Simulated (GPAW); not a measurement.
# Angle-resolved view of the (111) face of fcc Pt (6-atom slab)

How far below the vacuum do the levels of the (111) face of fcc Pt (6-atom slab) lie, and where along the normal do they sit? Spin–orbit coupling is left out of the bands unless a step names it.

What experiments report for this system:
- Work function, clean Pt(111): 5.77 eV (clean metal surface, literature; Literature value cited from prior work). Quoted in “Low-Energy Electron Reflectivity of Graphene on Copper and other Substrates”, 2013, arxiv:1303.2904.
- Core-level shift, Pt 4f7/2 surface component relative to bulk, surface at lower binding energy (clean surface): 0.35 eV (XPS, 200 eV photons; sputtered, oxygen-treated and annealed single crystal; C 1s shows some adsorbed carbon, so the surface may not be perfectly clean). “Upgrade of the SPECIES beamline at the MAX IV Laboratory”, 2021, pmc:7941297.
- Core-level shift, Pt 4f7/2 surface component, magnitude of shift to lower binding energy relative to bulk: 0.41 eV (synchrotron XPS, 125 eV photons; clean Pt(111) single crystal, sharp 1x1 LEED). “Site-dependent charge transfer at the Pt(111)-ZnPc interface and the effect of iodine”, 2014, arxiv:1404.7832.

Main program and level: GPAW 26.7.0; DFT, PBEsol, PAW datasets of GPAW, plane waves, scalar-relativistic.

### Step 1. The structure

Symmetry: Fm-3m, No. 225, cubic system. The conventional cell has a = 3.922 Å, b = 3.922 Å, c = 3.922 Å, α = 90.00°, β = 90.00°, γ = 90.00°. Pt has 12 Pt at 2.77 Å nearest.

Coordinates:

```cif
data_structure
_symmetry_space_group_name_H-M 'P 1'
_symmetry_Int_Tables_number 1
_cell_length_a 2.7731
_cell_length_b 2.7731
_cell_length_c 2.7731
_cell_angle_alpha 60.000
_cell_angle_beta 60.000
_cell_angle_gamma 60.000
_cell_volume 15.08
loop_
_atom_site_label
_atom_site_type_symbol
_atom_site_fract_x
_atom_site_fract_y
_atom_site_fract_z
_atom_site_occupancy
Pt1 Pt 0.00000 0.00000 0.00000 1
```

### Step 2. The crystal that the slab is cut from

The crystal itself, as given and without relaxation, is the reference for what the surface changes.

run.py

```python
import json
import numpy as np
from ase import Atoms
from ase.parallel import paropen
from gpaw import GPAW, PW, FermiDirac, Mixer, MixerDif, setup_paths

setup_paths.insert(0, '.')
atoms = Atoms(['Pt'],
              cell=[[0.0, 1.9609, 1.9609], [1.9609, 0.0, 1.9609], [1.9609, 1.9609, 0.0]],
              scaled_positions=[[0.0, 0.0, 0.0]],
              pbc=(True, True, True))
params = dict(mode=PW(420),
              xc='PBEsol',
              kpts={'size': (10, 10, 10), 'gamma': True},
              occupations=FermiDirac(0.05),
              nbands=-4,
              maxiter=200,
              txt='gs.txt')
atoms.calc = calc = GPAW(**params)
atoms.get_potential_energy()
ef = calc.get_fermi_level()
nk, ns = len(calc.get_ibz_k_points()), calc.get_number_of_spins()
out = dict(free=atoms.get_potential_energy(force_consistent=True), ef=ef, nel=calc.get_number_of_electrons(), cell=atoms.cell[:], frac=atoms.get_scaled_positions(wrap=False),
           eig=[[calc.get_eigenvalues(k, s) for k in range(nk)] for s in range(ns)], forces=atoms.get_forces(apply_constraint=False))
with paropen('out.json', 'w') as f:
    json.dump(out, f, default=lambda a: a.tolist())
```

The run is started by

```console
$ gpaw-setup -f PBEsol Pt > setup.log
$ OMP_NUM_THREADS=1 mpirun -n 8 gpaw python run.py > run.log
```

What it wrote:

```text
__  _  _
 | _ |_)|_||  |
 |__||  | ||/\| - 26.7.0

units:  Angstrom and eV
cores:  8
OpenMP: True

Versions:

Paths:

Git-hashes:

OMP_NUM_THREADS: 1

Environment variables:
  GPAW_CPUPY:          False
  GPAW_DEBUG:          False
  GPAW_MPI_BACKEND:    cgpaw
  GPAW_MPI_OPTIONS:    None
  GPAW_NO_C_EXTENSION: False
  GPAW_NO_GPU_MPI:     False
  GPAW_TRACE:          False
  GPAW_USE_GPUS:       False

Input parameters:
  mode=PW(ecut=420.0),
  kpts=MonkhorstPack(size=(10, 10, 10), gamma=True),
  maxiter=200,
  nbands=-4,
  occupations=Occupations(name='fermi-dirac', width=0.05, fixmagmom=False),
  xc=XC(name='PBEsol')

Diagonalizing LCAO Hamiltonian
Converting LCAO to pw mode

       Pt

Atoms  # Å, Bohr magnetons
|   | symbol |        x |        y |        z |    initial magnetic moments |
|---|--------|----------|----------|----------|-----------------------------|
| 0 |     Pt | 0.000000 | 0.000000 | 0.000000 | ( 0.0000,  0.0000,  0.0000) |

Unit cell  # Å
| periodic |        x |        y |        z |  lengths |    angles |
|----------|----------|----------|----------|----------|-----------|
|      yes | 0.000000 | 1.960900 | 1.960900 | 2.773131 | 60.000000 |
|      yes | 1.960900 | 0.000000 | 1.960900 | 2.773131 | 60.000000 |
|      yes | 1.960900 | 1.960900 | 0.000000 | 2.773131 | 60.000000 |

Number of symmetries: 48
Symmetry operations  # r_c * U_cc + t_c -> r_c
|    | kind |            matrix            |
|----|------|------------------------------|
|  0 |  σ   |  1, 0, 0,  1, 0,-1,  1,-1, 0 |
|  1 |  C2  |  1, 0, 0,  1,-1, 0,  1, 0,-1 |
|  2 |  E   |  1, 0, 0,  0, 1, 0,  0, 0, 1 |
|  3 |  σ   |  1, 0, 0,  0, 0, 1,  0, 1, 0 |
|  4 |  C4  |  1, 0,-1,  1, 0, 0,  1,-1, 0 |
|  5 |  S6  |  1, 0,-1,  1,-1, 0,  1, 0, 0 |
|  6 |  σ   |  1, 0,-1,  0, 1,-1,  0, 0,-1 |
|  7 |  C3  |  1, 0,-1,  0, 0,-1,  0, 1,-1 |
|  8 |  S6  |  1,-1, 0,  1, 0, 0,  1, 0,-1 |
|  9 |  C4  |  1,-1, 0,  1, 0,-1,  1, 0, 0 |
| 10 |  C3  |  1,-1, 0,  0,-1, 1,  0,-1, 0 |
| 11 |  σ   |  1,-1, 0,  0,-1, 0,  0,-1, 1 |
| 12 |  σ   |  0, 1, 0,  1, 0, 0,  0, 0, 1 |
| 13 |  C4  |  0, 1, 0,  0, 1,-1, -1, 1, 0 |
| 14 |  C3  |  0, 1, 0,  0, 0, 1,  1, 0, 0 |
| 15 |  S6  |  0, 1, 0, -1, 1, 0,  0, 1,-1 |
| 16 |  C2  |  0, 1,-1,  1, 0,-1,  0, 0,-1 |
| 17 |  σ   |  0, 1,-1,  0, 1, 0, -1, 1, 0 |
| 18 |  S4  |  0, 1,-1,  0, 0,-1,  1, 0,-1 |
| 19 |  C4  |  0, 1,-1, -1, 1, 0,  0, 1, 0 |
| 20 |  C3  |  0, 0, 1,  1, 0, 0,  0, 1, 0 |
| 21 |  σ   |  0, 0, 1,  0, 1, 0,  1, 0, 0 |
| 22 |  S6  |  0, 0, 1,  0,-1, 1, -1, 0, 1 |
| 23 |  C4  |  0, 0, 1, -1, 0, 1,  0,-1, 1 |
| 24 |  S4  |  0, 0,-1,  1, 0,-1,  0, 1,-1 |
| 25 |  C3  |  0, 0,-1,  0, 1,-1,  1, 0,-1 |
| 26 |  C2  |  0, 0,-1,  0,-1, 0, -1, 0, 0 |
| 27 |  S6  |  0, 0,-1, -1, 0, 0,  0,-1, 0 |
| 28 |  S4  |  0,-1, 1,  1,-1, 0,  0,-1, 0 |
| 29 |  C4  |  0,-1, 1,  0, 0, 1, -1, 0, 1 |
| 30 |  C2  |  0,-1, 1,  0,-1, 0,  1,-1, 0 |
| 31 |  σ   |  0,-1, 1, -1, 0, 1,  0, 0, 1 |
| 32 |  C3  |  0,-1, 0,  1,-1, 0,  0,-1, 1 |
| 33 |  S6  |  0,-1, 0,  0, 0,-1, -1, 0, 0 |
| 34 |  S4  |  0,-1, 0,  0,-1, 1,  1,-1, 0 |
| 35 |  C2  |  0,-1, 0, -1, 0, 0,  0, 0,-1 |
| 36 |  C2  | -1, 1, 0,  0, 1, 0,  0, 1,-1 |
| 37 |  S6  | -1, 1, 0,  0, 1,-1,  0, 1, 0 |
| 38 |  S4  | -1, 1, 0, -1, 0, 1, -1, 0, 0 |
| 39 |  C3  | -1, 1, 0, -1, 0, 0, -1, 0, 1 |
| 40 |  S6  | -1, 0, 1,  0, 0, 1,  0,-1, 1 |
| 41 |  C2  | -1, 0, 1,  0,-1, 1,  0, 0, 1 |
| 42 |  C3  | -1, 0, 1, -1, 1, 0, -1, 0, 0 |
| 43 |  S4  | -1, 0, 1, -1, 0, 0, -1, 1, 0 |
| 44 |  C2  | -1, 0, 0,  0, 0,-1,  0,-1, 0 |
| 45 |  i   | -1, 0, 0,  0,-1, 0,  0, 0,-1 |
| 46 |  σ   | -1, 0, 0, -1, 1, 0, -1, 0, 1 |
| 47 |  C2  | -1, 0, 0, -1, 0, 1, -1, 1, 0 |

BZ-sampling:
  Number of BZ points: 1000
  Number of IBZ points: 47

  Monkhorst-Pack size: [10, 10, 10]
  Monkhorst-Pack shift: [0.05, 0.05, 0.05]

K-points  # in reciprocal-cell coordinates
|     |                                coordinates |     weight |
|-----|--------------------------------------------|------------|
|   0 | (  0.00000000,   0.00000000,   0.00000000) | 0.00100000 |
|   1 | (  0.10000000,   0.10000000,   0.00000000) | 0.00600000 |
|   2 | (  0.10000000,   0.10000000,   0.10000000) | 0.00800000 |
|   3 | (  0.20000000,   0.10000000,   0.10000000) | 0.01200000 |
|   4 | (  0.20000000,   0.20000000,   0.00000000) | 0.00600000 |
|   5 | (  0.20000000,   0.20000000,   0.10000000) | 0.02400000 |
|   6 | (  0.20000000,   0.20000000,   0.20000000) | 0.00800000 |
|   7 | (  0.30000000,   0.20000000,   0.10000000) | 0.02400000 |
|   8 | (  0.30000000,   0.20000000,   0.20000000) | 0.02400000 |
|   9 | (  0.30000000,   0.30000000,   0.00000000) | 0.00600000 |
| ... |                                            |            |
|  46 | (  0.50000000,   0.50000000,   0.50000000) | 0.00400000 |

Plane wave coefficients: 304
Cutoff: 420.0 eV

Spin-components: 1 (collinear spins)
Bands:           12
Projectors:      6
Spin-degeneracy: 2
Datatype:        complex128

  Storage: CPU
  Wave functions: 2_553_792 bytes (319_224 per core)
  Projectors: 3_405_056 bytes (425_632 per core)

Parallelization:
  kpt:    8
  domain: 1
  band:   1

Density:
  Valence electrons: 16.0
  Components: 1
  Grid points: [14 14 14]
  Charge: 0.0  # |e|

Potential:
  Grid points: [14 14 14]

species:
  Pt:
    name:    Platinum
    Z:       78.0
    valence: 16
    core:    62
    charge:  0.0  # [|e|]
    compensation charges:
      type: gauss
      rc: 0.41  # [Å]
      lmax: 2
    cutoffs:
      filter: 2.26  # [Å]
      core: 2.26  # [Å]
    projectors
    | kind |    occ | energy [eV] | rcut [Å] |
    |------|--------|-------------|----------|
    |   6s |  1.000 |      -5.666 |    1.307 |
    |   5p |  6.000 |     -56.073 |    1.371 |
    |   6p |  0.000 |      -0.783 |    1.371 |
    |   5d |  9.000 |      -6.179 |    1.307 |
    |    s |        |      21.545 |    1.307 |
    |    d |        |      21.032 |    1.307 |

    Using partial waves for Pt as LCAO basis

Reference energy: -500235.591001  # eV

eigensolver:
  PPCG
  Converge bands: occupied
  niter=2

density mixing:
  MSR1-Mixer
  Pratt-step length: 0.05
  Maximum mixing coefficient: 0.75
  Old densities: 10
  SVD Regularization: 0.005
  Good broyden scale: 1.0
  Trust region scale: 1.0
  Backstep threshold: 4.0
  History deletion threshold: 6.0
  Fourier metric: weight=20.0, sigma=0.015

occupation numbers:
  Fermi-Dirac:
    width: 0.0500  # eV

poisson solver:
  ecut: 3360.0  # eV

xc functional:
  name: PBEsol with 2 nearest neighbor stencil

Initialization done in: 3.713 s

convergence criteria:
- Maximum [total energy] change in last 3 cyles: 0.0005 eV / valence electron
- Maximum integral of absolute [dens]ity change: 0.0001 electrons / valence electron
- Maximum integral of absolute [eigenst]ate change: 4e-08 eV^2 / valence electron
maximum number of iterations: 200

SCF iterations
|iter     |     time |      energy | eigst |  dens |
|---------|----------|-------------|-------|-------|
|iter:   1|       0s |   -7.745606 | +0.17 |       |
|iter:   2|       0s |   -7.648675 | -2.33 | -1.17 |
|iter:   3|       1s |   -7.268744 | -1.63 | -1.22 |
|iter:   4|       1s |   -7.265482 | -3.71 | -2.28 |
|iter:   5|       1s |   -7.264492c| -3.46 | -2.51 |
|iter:   6|       2s |   -7.264499c| -5.76 | -3.60 |
|iter:   7|       2s |   -7.264504c| -6.08 | -3.82 |
|iter:   8|       2s |   -7.264504c| -7.79c| -5.03c|

Converged in 8 steps
SCF loop duration: 2.523 s (0.315 s/step)
Energy contributions relative to reference atoms: (reference = -500235.591001)

Energy contributions:
  Kinetic:          -7.912280
  Coulomb:           6.039679
  Zero:             -0.566867
  External:          0.000000
  Xc:               -4.819044
  Entropy:          -0.011984
  Spinorbit:         0.000000
  ----------------------------
  Free energy:      -7.270495
  Extrapolated:     -7.264504

dipole moment: (-13.431052, -13.431052, -13.431052)  # |e|*Ang

Fermi level: 11.978
Eigenvalues  # (at kpt = [0.000, 0.000, 0.000])
| band index |      eig [eV] | occ [0-2] |
|------------|---------------|-----------|
|          0 |       -40.611 |     2.000 |
|          1 |       -40.611 |     2.000 |
|          2 |       -40.611 |     2.000 |
|          3 |         1.787 |     2.000 |
|          4 |         8.190 |     2.000 |
|          5 |         8.190 |     2.000 |
|          6 |         8.190 |     2.000 |
|          7 |        10.341 |     2.000 |
|          8 |        10.341 |     2.000 |
|          9 |        27.142 |     0.000 |
|         10 |        32.065 |     0.000 |
|         11 |        32.065 |     0.000 |

No gap
No difference between direct/indirect transitions

Forces  # eV/Ang
|        x |       y |       z |
|----------|---------|---------|
| -0.00000 | 0.00000 | 0.00000 |  # Pt   0

Force computation time: 0.013  # s
```

The job ended after 11 s (8 MPI ranks of Intel Xeon Platinum 8259CL at 2.50GHz (Skylake/Cascade Lake), shared host; 77 s of CPU time).

Numbers from this step:

* free energy: -7.270 eV
* Fermi energy: 11.98 eV

[end of part 1 of 4]

[Logs are printed without paths, hosts, clocks, repeated set-up lines and the standing remarks that a program may print on its own settings, such as how far it seeks lower states.]

[Hosts, paths, dates, database ids (printed as entryN), source tags and the programs' standing remarks are cut or masked in the printed files.]

[Maps of the electrostatic potential energy from the unnamed code leave out the sawtooth potential of an applied field or a dipole correction, so their vacuum need not be flat; work functions include it.]
